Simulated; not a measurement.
**CsPbF3 (Pm-3m): following an unstable mode**

Aim: this structure of CsPbF3 (Pm-3m) is to be tested for unstable modes, and one is followed downhill.

Main program and level: unnamed code; DFT PBEsol, scalar-relativistic, plane waves, PAW; PAW set soft_1.

## 1. Starting point

It takes space group Pm-3m (No. 221, cubic). Conventional cell: a = 4.814 Å, b = 4.814 Å, c = 4.814 Å, α = 90.00°, β = 90.00°, γ = 90.00°. Nearest to Cs lie 12 F at 3.40 Å. Nearest to Pb lie 6 F at 2.41 Å. Nearest to F lie 2 Pb at 2.41 Å and 4 Cs at 3.40 Å. Farther neighbours and most contacts between anions are not listed.

## 2. The dispersion

The cell comes from relaxations at this level that are not shown. Stability and thermal properties need the whole zone. Linear response on a 2×2×2 q mesh gives force constants as far as a supercell of that size would, and the tensors from the zone-centre run are typed in so that the long-range dipole term is interpolated apart.

File input.yaml:

```yaml
crystal:
  lattice:
    - [4.8142946559, 0.0, 0.0]
    - [0.0, 4.8142946559, 0.0]
    - [0.0, 0.0, 4.8142946559]
  atoms:
    - { symbol: Cs, position: [0.5, 0.5, 0.5] }
    - { symbol: Pb, position: [0.0, 0.0, 0.0] }
    - { symbol: F, position: [0.5, 0.0, 0.0] }
    - { symbol: F, position: [0.0, 0.5, 0.0] }
    - { symbol: F, position: [0.0, 0.0, 0.5] }
kpoints:
  mp_grid: { grid: [6, 6, 6] }
hamiltonian:
  xc: pbesol
  pseudopotentials: { kind: paw, paw: { folder: soft_1 }, xc_functional: pbe }
scf:
  occupations: { method: fixed }
output:
  eigenvalues: true
phonons:
  method: dfpt
  qmesh: [2, 2, 2]
  temperatures: { t_max: 1000, t_step: 50 }
  qpath:
    path:
      - [[0.0, 0.0, 0.0], [0.0, 0.5, 0.0], [0.5, 0.5, 0.0], [0.0, 0.0, 0.0], [0.5, 0.5, 0.5], [0.0, 0.5, 0.0]]
      - [[0.5, 0.5, 0.5], [0.5, 0.5, 0.0]]
    npoints: 10
  non_analytic_term:
    high_frequency_dielectric_tensor: [[3.0776, 0.0, 0.0], [0.0, 3.0776, 0.0], [0.0, 0.0, 3.0776]]
    born_effective_charges:
      - { species: Cs, tensor: [[1.3222, 0.0, 0.0], [0.0, 1.3222, 0.0], [0.0, 0.0, 1.3222]] }
      - { species: Pb, tensor: [[3.2897, 0.0, 0.0], [0.0, 3.2897, 0.0], [0.0, 0.0, 3.2897]] }
      - { species: F, tensor: [[-3.1733, 0.0, 0.0], [0.0, -0.7193, 0.0], [0.0, 0.0, -0.7193]] }
      - { species: F, tensor: [[-0.7193, 0.0, 0.0], [0.0, -3.1733, 0.0], [0.0, 0.0, -0.7193]] }
      - { species: F, tensor: [[-0.7193, 0.0, 0.0], [0.0, -0.7193, 0.0], [0.0, 0.0, -3.1733]] }
    source: "zone-centre run at this cell"
```

The run is started by

```
$ dft run input.yaml --threads 4 --pin off --max-ram 10240MiB --backend cpu --events-out ev --progress --plain --runs-dir out
```

Numbers of over 12 decimals in the logs are rounded to 6 here.

Output:

```text
Engine: dft, aarch64-unknown-linux-gnu
Pseudopotentials: kind: paw
Pseudopotential: Cs, paw, valence charge 9, recommended cutoff 420 eV (normal), soft_1/Cs.paw
Pseudopotential: Pb, paw, valence charge 14, recommended cutoff 420 eV (normal), soft_1/Pb.paw
Pseudopotential: F, paw, valence charge 7, recommended cutoff 420 eV (normal), soft_1/F.paw
Functional definition: PBEsol
  exchange = pbesol_x
  correlation = pbesol_c
Crystal: 5 atoms, lattice volume = 111.583 Å³
Basis set: ecut = 420 eV, 2109 PW (Γ), exchange–correlation on 72×72×72 points (8 copies of the dense FFT grid, shifted against one another)
Bands: 27, of which v1, the nominal top of the filled ones, is band 22 counted from 1 (21 counted from 0)
Symmetry: 48 space group operations
k-points: 20 of 216
Non-local potential: Cs, projectors of the file, l = 0: 3, l = 1: 2, l = 2: 2, l = 3: 2
Non-local potential: Pb, projectors of the file, l = 0: 2, l = 1: 2, l = 2: 2, l = 3: 1
Non-local potential: F, projectors of the file, l = 0: 2, l = 1: 2, l = 2: 1
PAW form: soft (Blöchl's): semilocal exchange-correlation on the pseudo side does not see the compensation charge
PAW frozen core: Cs, regenerated for the run's functional, and the local potential with it (the file was generated under x = pbe(κ = 0.804, μ = 0.219515), c = pbe(β = 0.066725))
PAW frozen core: Pb, regenerated for the run's functional, and the local potential with it (the file was generated under x = pbe(κ = 0.804, μ = 0.219515), c = pbe(β = 0.066725))
PAW frozen core: F, regenerated for the run's functional, and the local potential with it (the file was generated under x = pbe(κ = 0.804, μ = 0.219515), c = pbe(β = 0.066725))
PAW one-centre angular grid: Cs, 194 points (default); XC on 64 Gauss nodes
PAW one-centre angular grid: Pb, 590 points (default); XC on 64 Gauss nodes
PAW one-centre angular grid: F, 110 points (default); XC on 64 Gauss nodes
Initial density: superposition of atomic densities (chi_scale 0.1, normalization cell, long waves kept (reshape's long-wave potential 0.01 eV rms))
Initial wavefunctions: pseudopotential atomic-orbital guess
Functional: x = pbesol(κ = 0.804, μ = 0.123457), c = pbesol(β = 0.046)
SCF iter   1: F=—  HF=-19752.249015 eV  |F-HF|=—  |Δ(HF+E_count)|=         —  Δρ=1.25e-1  dr2=1.46e1  ethr=3.10e-3  ⟨swp⟩=4.8  Hψ=2341  notcnv=0  defer=46
preconditioner: auto → Resta (q_TF=auto, 2.336 Å⁻¹)  ε∞=3.6  [insulator: Δε(μ)=0.453 eV  Ē_g=14.206 eV  n_scr=26 (ndim 8)  ℏωp=22.8 eV  f_vac=0.011  ε∞_Penn≈3.6]
SCF iter   2: F=—  HF=-19749.096754 eV  |F-HF|=—  |Δ(HF+E_count)|=    3.15e0  Δρ=5.64e-2  dr2=2.36e0  ethr=3.10e-3  ⟨swp⟩=3.4  Hψ=1415  notcnv=0  defer=47
SCF iter   3: F=—  HF=-19748.584714 eV  |F-HF|=—  |Δ(HF+E_count)|=   5.12e-1  Δρ=1.46e-2  dr2=4.40e-1  ethr=3.10e-3  ⟨swp⟩=2.0  Hψ=1145  notcnv=0  defer=33
SCF iter   4: F=—  HF=-19748.454214 eV  |F-HF|=—  |Δ(HF+E_count)|=   1.31e-1  Δρ=4.72e-3  dr2=3.04e-2  ethr=1.00e-3  ⟨swp⟩=2.9  Hψ=1069  notcnv=0  defer=56
SCF iter   5: F=—  HF=-19748.450416 eV  |F-HF|=—  |Δ(HF+E_count)|=   3.80e-3  Δρ=9.62e-4  dr2=1.08e-3  ethr=6.90e-5  ⟨swp⟩=2.5  Hψ=995  notcnv=0  defer=59
SCF iter   6: F=—  HF=-19748.450914 eV  |F-HF|=—  |Δ(HF+E_count)|=   4.99e-4  Δρ=2.37e-4  dr2=5.56e-5  ethr=2.46e-6  ⟨swp⟩=2.8  Hψ=896  notcnv=0  defer=57
SCF iter   7: F=—  HF=-19748.450924 eV  |F-HF|=—  |Δ(HF+E_count)|=   9.87e-6  Δρ=2.88e-5  dr2=7.99e-7  ethr=1.26e-7  ⟨swp⟩=2.0  Hψ=900  notcnv=0  defer=53
SCF iter   8: F=—  HF=-19748.450925 eV  |F-HF|=—  |Δ(HF+E_count)|=   2.90e-7  Δρ=7.36e-6  dr2=7.73e-8  ethr=1.82e-9  ⟨swp⟩=2.0  Hψ=908  notcnv=0  defer=40
SCF iter   9: F=—  HF=-19748.450925 eV  |F-HF|=—  |Δ(HF+E_count)|=   2.29e-7  Δρ=2.33e-6  dr2=6.86e-9  ethr=1.76e-10  ⟨swp⟩=2.0  Hψ=907  notcnv=0  defer=40
SCF iter  10: F=—  HF=-19748.450925 eV  |F-HF|=—  |Δ(HF+E_count)|=   8.53e-9  Δρ=3.30e-7  dr2=1.27e-10  ethr=1.56e-11  ⟨swp⟩=2.0  Hψ=901  notcnv=0  defer=40
SCF iter  11: F=-19748.450925 eV  HF=-19748.450925 eV  |F-HF|=0.00e0  |Δ(HF+E_count)|=  3.13e-10  Δρ=6.26e-8  dr2=3.57e-12  ethr=1.00e-12  ⟨swp⟩=13.9  Hψ=3676  notcnv=0
SCF 1 converged in 11 iterations: F = -19748.450925 eV  dr2 = 3.57e-12
  greatest PAW one-centre occupation: 0.985 electrons in one spin orbital (limit 2), on the Pb atom at site 1 (counted from 0), in its partial waves of l = 2
NSCF: frozen V_eff on 20 k-points
NSCF: frozen V_eff on 64 k-points
DFPT response loops at q = (0, 0, 0) (fractional): preconditioner auto → none (the input reference at scf.mixing.eps_inf says where Resta's filter doesn't serve); β = 0.50; Broyden in place of MSR1
NSCF: frozen V_eff on 128 k-points
DFPT response loops at q = (0, 0, -0.5) (fractional): preconditioner auto → Resta (q_TF=auto, 2.336 Å⁻¹)  ε∞=4.8 (no band partly filled); β = 1.00, the filter's whole step (`scf.mixing.beta` (0.50) is not read by the response loops at its default; to damp them type it under 1.00, their step now; it binds the ground state too); Broyden in place of MSR1
NSCF: frozen V_eff on 128 k-points
DFPT response loops at q = (0, -0.5, -0.5) (fractional): mixed as the last ones told, above
NSCF: frozen V_eff on 128 k-points
DFPT response loops at q = (-0.5, -0.5, -0.5) (fractional): mixed as the last ones told, above
SCF converged after 11 iterations
Free energy (F): -19748.450925 eV
Harris-Foulkes:  -19748.450925 eV  (|F-HF|=0.00e0)
Internal energy: -19748.450925 eV  (E = F + TS)
E sigma→0 (E₀):  -19748.450925 eV
Fermi energy:    5.576521 eV
--- Per-component energies (eV) ---
  E_band       = -220.320358
  E_kinetic    = 1026.732535
  E_local      = -3572.111625  (includes V_loc(G=0)·N_el)
  E_nonlocal   = 593.047818
  E_hartree    = 1395.935692
  E_xc         = -612.196388
  E_vxc        = -571.834761  (∫ρ·V_xc dr)
  E_paw        = -15809.068710  (= ΣΔE_a)
  E_vpaw       = -488.027896  (= ΣTr[D̂ρ^β])
  E_aug_tail   = 0.002092  (compensation charges beyond the density's cutoff)
  E_ewald      = -2771.126001
  E_core_change = 0.333662  (= ΣΔE_core)
  E_smearing   = -0.000000  (= −TS)
  E_closure    = -0.000000  (closes the sum)
  Σ components = -19748.450925   (vs F -19748.450925, Δ=0.00e0)
--- Band table (eV; the first three rows and the last of 20) ---
  k-point 0: bands = [... 18 lower, 1.9003, 2.0273, 2.0273, 2.0273, 9.9823, 10.2108, 10.2108, 11.8444, ... 1 higher]
  k-point 1: bands = [... 18 lower, 1.8874, 2.0075, 2.0075, 2.1424, 9.7935, 10.3607, 10.6007, 11.3970, ... 1 higher]
  k-point 2: bands = [... 18 lower, 1.8669, 1.9667, 1.9667, 2.9601, 9.1072, 10.6872, 11.0008, 11.0008, ... 1 higher]
  k-point 19: bands = [... 18 lower, 2.1952, 2.1952, 2.1952, 5.5765, 8.2028, 8.2028, 8.2028, 13.6671, ... 1 higher]
--- Phonons (Γ-DFPT): 4 representative perturbations + reference (Σ response iterations 14) ---
  ASR residual: 2.740e-5 → 0.000e0 eV/Å²; symmetrization residual: 5.722e-6 eV/Å²
  ASR residual per site (eV/Å²): 2.74e-5 9.97e-6 1.98e-5 1.98e-5 1.98e-5
  Γ frequencies (cm⁻¹): -51.62 -51.62 -51.62 0.00 0.00 0.00 24.61 24.61 24.61 54.77 54.77 54.77 169.78 169.78 169.78
--- Phonons (arbitrary-q DFPT): 4 irreducible q on the 2×2×2 mesh ---
  q = [0.0000, 0.0000, 0.0000] (star 1, of the zone-centre solve; hermiticity 2.79e-6, symmetrization 5.62e-12): -51.62 -51.62 -51.62 -0.00 0.00 0.00 24.61 24.61 24.61 54.77 54.77 54.77 169.78 169.78 169.78
  q = [0.0000, 0.0000, -0.5000] (star 3, 9 solved perturbations in 504 linear systems a pass and spin channel, the states on 64 of 216 k-point pairs; hermiticity 9.99e-7, symmetrization 3.87e-13): 6.06 6.06 17.09 17.09 37.98 37.98 53.07 57.53 61.46 68.97 68.97 157.08 167.79 167.79 385.02
  q = [0.0000, -0.5000, -0.5000] (star 3, 9 solved perturbations in 504 linear systems a pass and spin channel, the states on 64 of 216 k-point pairs; hermiticity 1.48e-6, symmetrization 2.97e-13): -65.70 -34.00 -34.00 26.97 34.06 51.79 51.79 71.22 71.22 127.30 127.30 156.42 165.57 325.38 409.05
  q = [-0.5000, -0.5000, -0.5000] (star 1, 4 solved perturbations in 184 linear systems a pass and spin channel, the states on 64 of 216 k-point pairs; hermiticity 3.14e-7, symmetrization 4.21e-12): -68.31 -68.31 -68.31 20.36 20.36 20.36 114.95 114.95 114.95 129.79 129.79 129.79 325.29 325.29 422.65
  sum rule: each row above includes the acoustic sum rule's correction from the zone centre's row sums; it moved no ω² by more than (0.53 cm⁻¹)²
  mesh force constants: q→R imaginary residual 9.32e-18; ASR residual 2.740e-5 → 0.000e0 eV/Å²; symmetrization residual 5.329e-15 eV/Å²
  interpolated dispersion: 63 rows × 15 modes
  density of states and harmonic sums: on the 14×14×14 q-mesh, interpolated from the force constants of a 2×2×2 supercell (with the dipole–dipole term of supplied tensors)
  largest difference from the sums on the solved wave vectors: F 3.16e-1 eV, S 3.63e-4 and C_V 7.52e-5 eV/K
  zero-point energy: 0.092495 eV/cell   skipped modes (ω ≤ 0): 331, of them read as no rigid motion or as one in doubt: 328 (2.800e0 modes/cell left out, lowest -68.31 cm⁻¹)   left out of the sums: 1.87e-1 of the cell's modes: C_V's classical limit lies that fraction below 3 k_B per atom; for a crystal, a wire or a layer, F and S can be off by more, and a phonons.interpolated_qmesh denser along its periods is the remedy for the sampling
```

Elapsed: 2 min, on 4 threads of Arm Neoverse V2, shared host; peak memory 0.91 GiB.

Reading the cycles: dr2 is the Hartree energy of the density residual (eV), the measure of convergence; HF is the Harris–Foulkes estimate of the energy, which meets the free energy F at convergence.

This step gave:

```yaml
gap_on_the_k_mesh: 2.626 eV
volume_per_atom: 22.32 Å³
sum_rule_residual_before_enforcement: 2.74e-5 eV/Å²
lowest_frequency_on_the_path: -68.31 cm⁻¹
point_group: m-3m
highest_frequency_on_the_path_or_at_a_solved_wavevector: 422.6 cm⁻¹
highest_optical_mode_at_the_zone_centre_no_lo_to_term: 169.8 cm⁻¹
lowest_optical_zone_centre_mode: -51.62 cm⁻¹
lowest_mode_on_the_q_mesh_acoustic_modes_at_gamma_apart: -68.31 cm⁻¹
```

Frequencies (cm⁻¹) solved at each irreducible wavevector; negative means imaginary. Frequencies by wavevector, by row:

```
q in reciprocal lattice units  star  mode 1  mode 2  mode 3  mode 4  mode 13  mode 14  mode 15
                        0 0 0     1   -51.6   -51.6   -51.6       0    169.8    169.8    169.8
                     0 0 -0.5     3     6.1     6.1    17.1    17.1    167.8    167.8      385
                  0 -0.5 -0.5     3   -65.7     -34     -34      27    165.6    325.4    409.1
               -0.5 -0.5 -0.5     1   -68.3   -68.3   -68.3    20.4    325.3    325.3    422.6
```

Interpolated from a 2×2×2 q mesh, with the LO-TO term (at Γ the limit along the path; where Γ stands inside the path, tables give the limit on arrival). Phonon branches along the path, in cm⁻¹:

```
    point  branch 1  branch 2  branch 3  branch 4  branch 12  branch 13  branch 14  branch 15
        Γ       -52       -52       -49         0         60        170        170        348
  halfway       -37       -37        15        15        118        169        169        365
        X         6         6        17        17        157        168        168        385
  halfway       -54       -20         5        23        154        167        267        390
        M       -66       -34       -34        27        156        166        325        409
  halfway       -50       -16       -16        26        127        168        245        364
        Γ       -52       -52       -49         0         60        170        170        348
  halfway       -48       -48       -46        25        126        250        250        365
        R       -68       -68       -68        20        130        325        325        423
  halfway       -56       -51       -44        23        146        254        278        394
        X         6         6        17        17        157        168        168        385
jump to R       -68       -68       -68        20        130        325        325        423
  halfway       -67       -55       -55        22        143        264        325        411
        M       -66       -34       -34        27        156        166        325        409
```

Symmetry leaves 4 wavevectors to solve. The lowest mode among them, the acoustic zeros apart, lies at q = (-0.5, -0.5, -0.5) and is imaginary, 68.3i cm⁻¹, so the energy falls along it.

## 3. The mode frozen in, largest atomic shift 0 Å

The mode followed lies at q = (-0.5, -0.5, -0.5) with frequency 68.3i cm⁻¹ and is 3-fold degenerate, the softest among the wavevectors solved. At small amplitude the distorted cell has space group no. 167 by a symmetry search on the positions. The undistorted cell that holds it gives the zero of energy on the same k mesh.

System of this step: CsPbF3. It takes space group Pm-3m (No. 221, cubic). The conventional cell has a = 4.814 Å, b = 4.814 Å, c = 4.814 Å, α = 90.00°, β = 90.00°, γ = 90.00°. Nearest to Cs lie 12 F at 3.40 Å. Nearest to Pb lie 6 F at 2.41 Å. Nearest to F lie 2 Pb at 2.41 Å and 4 Cs at 3.40 Å. Farther neighbours and most contacts between anions are not listed.

File input.yaml:

```yaml
crystal:
  lattice:
    - [4.8142946559, 4.8142946559, 0.0]
    - [4.8142946559, 0.0, 4.8142946559]
    - [4.8142946559, 0.0, -4.8142946559]
  atoms:
    - { symbol: Cs, position: [0.5, 0.25, 0.75] }
    - { symbol: Cs, position: [0.5, 0.75, 0.25] }
    - { symbol: Pb, position: [0.0, 0.0, 0.0] }
    - { symbol: Pb, position: [0.0, 0.5, 0.5] }
    - { symbol: F, position: [0.0, 0.25, 0.25] }
    - { symbol: F, position: [0.0, 0.75, 0.75] }
    - { symbol: F, position: [0.5, 0.75, 0.75] }
    - { symbol: F, position: [0.5, 0.25, 0.25] }
    - { symbol: F, position: [0.0, 0.25, 0.75] }
    - { symbol: F, position: [0.0, 0.75, 0.25] }
kpoints:
  mp_grid: { grid: [6, 6, 6] }
hamiltonian:
  xc: pbesol
  pseudopotentials: { kind: paw, paw: { folder: soft_1 }, xc_functional: pbe }
scf:
  occupations: { method: gaussian, width: 0.02 }
output:
  forces: true
  stress: true
  eigenvalues: true
```

Output:

```text
[...]
Crystal: 10 atoms, lattice volume = 223.166 Å³
Basis set: ecut = 420 eV, 4285 PW (Γ), exchange–correlation on 96×96×96 points (8 copies of the dense FFT grid, shifted against one another)
Bands: 54, of which v1, the nominal top of the filled ones, is band 44 counted from 1 (43 counted from 0)
Symmetry: 96 space group operations
[...]
k-points: 16 of 216
[...]
k-point 0: bands = [... 40 lower, 2.1950, 2.1950, 2.1950, 5.5763, 8.2028, 8.2028, 8.2028, 9.9823, ... 4 higher]
  k-point 1: bands = [... 40 lower, 2.1546, 2.1546, 2.1744, 5.2112, 8.4414, 8.4414, 8.6313, 10.0055, ... 4 higher]
  k-point 2: bands = [... 40 lower, 2.0931, 2.1191, 2.5142, 4.4036, 9.0566, 9.0566, 9.4788, 10.0434, ... 4 higher]
  k-point 15: bands = [... 40 lower, 2.0228, 2.1377, 3.7165, 4.2312, 8.7936, 9.0826, 9.7393, 10.5244, ... 4 higher]
[key lines of the parts left out:]
SCF converged after 9 iterations
Free energy (F): -39496.902757 eV
Fermi energy:    6.889479 eV
P = ⅓ Tr σ = 0.0014 GPa (0.014 kbar)
```

The job ended after 3.6 s (4 threads; peak memory 0.69 GiB; 14 s of CPU time).

Numbers from this step:

* pressure: 0.001432 GPa
* gap on the k-mesh: 2.627 eV
* energy from the undistorted cell: 0 meV/atom

At this level the gap is 2.63 eV on the k-mesh of the self-consistent run, which can miss the band edges.

## 4. The mode frozen in, largest atomic shift 0.32 Å

The atoms are moved along the unstable eigenvector, the largest shift by 0.32 Å, with the cell fixed.

input.yaml, the sections that differ from step 3:

```yaml
crystal:
  lattice:
    - [4.8142946559, 4.8142946559, 0.0]
    - [4.8142946559, 0.0, 4.8142946559]
    - [4.8142946559, 0.0, -4.8142946559]
  atoms:
    - { symbol: Cs, position: [0.5, 0.25, 0.75] }
    - { symbol: Cs, position: [0.5, 0.75, 0.25] }
    - { symbol: Pb, position: [0.0, 0.0, 0.0] }
    - { symbol: Pb, position: [0.0, 0.5, 0.5] }
    - { symbol: F, position: [0.0470004821, 0.25, 0.2029995179] }
    - { symbol: F, position: [-0.0470004821, 0.75, 0.7970004821] }
    - { symbol: F, position: [0.5, 0.7029995179, 0.75] }
    - { symbol: F, position: [0.5, 0.2970004821, 0.25] }
    - { symbol: F, position: [0.0470004821, 0.2029995179, 0.7029995179] }
    - { symbol: F, position: [-0.0470004821, 0.7970004821, 0.2970004821] }
# kpoints, hamiltonian, scf, output: as in step 3
```

Output:

```text
[...]
Crystal: 10 atoms, lattice volume = 223.166 Å³
Basis set: ecut = 420 eV, 4285 PW (Γ), exchange–correlation on 96×96×96 points (8 copies of the dense FFT grid, shifted against one another)
Bands: 54, of which v1, the nominal top of the filled ones, is band 44 counted from 1 (43 counted from 0)
Symmetry: 12 space group operations
[...]
k-points: 32 of 216
[...]
k-point 0: bands = [... 40 lower, 2.1326, 2.1326, 2.2164, 5.2849, 8.0876, 8.1924, 8.1924, 10.1116, ... 3 higher]
  k-point 1: bands = [... 40 lower, 2.1131, 2.1180, 2.2756, 4.9567, 8.3199, 8.4104, 8.5726, 10.0645, ... 3 higher]
  k-point 2: bands = [... 40 lower, 2.0818, 2.0911, 2.5665, 4.2116, 8.9093, 8.9742, 9.3519, 10.0020, ... 3 higher]
  k-point 31: bands = [... 40 lower, 2.0304, 2.0304, 3.3528, 3.3528, 9.7144, 9.7144, 9.7144, 9.7144, ... 3 higher]
[key lines of the parts left out:]
SCF converged after 9 iterations
Free energy (F): -39496.966053 eV
Fermi energy:    6.686259 eV
P = ⅓ Tr σ = -0.4866 GPa (-4.866 kbar)
```

It took 6.7 s on 4 threads; peak memory 0.79 GiB.

Numbers from this step:

| Quantity | Value |
| --- | --- |
| pressure | -0.4866 GPa |
| gap on the k-mesh | 2.803 eV |
| energy from the undistorted cell | -6.33 meV/atom |

The energy, extrapolated to zero smearing, is -6.33 meV/atom against the undistorted cell.

The run ends at a pressure of -0.49 GPa, with forces up to 0.028 eV/Å.

## 5. Energy along the mode, all amplitudes (two of the runs are shown above)

An imaginary frequency means negative curvature, so the energy should fall and then rise again as anharmonic terms take over.

This step gave:

| Quantity | Value |
| --- | --- |
| depth at the lowest point sampled | 6.33 meV/atom |
| largest atomic shift at that point | 0.32 Å |

Energy from the parent against largest atomic shift:

```
largest atomic shift (Å)  energy from the parent (meV/atom)
                   0.000                                  0
                   0.040                             -0.155
                   0.080                              -0.61
                   0.140                              -1.78
                   0.220                              -3.90
                   0.320                              -6.33
                   0.450                              -5.42
                   0.600                               10.6
```

Displacement at unit largest shift by atom:

```
atom   x (Å)   y (Å)   z (Å)   size
 Cs1   0.000   0.000   0.000  0.000
 Cs2   0.000   0.000   0.000  0.000
 Pb3   0.000   0.000   0.000  0.000
 Pb4   0.000   0.000   0.000  0.000
  F5   0.000   0.707   0.707  1.000
  F6   0.000  -0.707  -0.707  1.000
  F7  -0.707   0.000  -0.707  1.000
  F8   0.707   0.000   0.707  1.000
  F9  -0.707   0.707   0.000  1.000
 F10   0.707  -0.707   0.000  1.000
```

The lowest of the steps tried is at 0.32 Å, 6.33 meV/atom below the parent; the bottom of the well need not coincide with a step.

(Part 1 of 3 ends here.)

[Logs are printed without paths, hosts, clocks, repeated set-up lines and the standing remarks that a program may print on its own settings, such as how far it seeks lower states.]

[Hosts, paths, dates, database ids (printed as entryN), source tags and the programs' standing remarks are cut or masked in the printed files.]
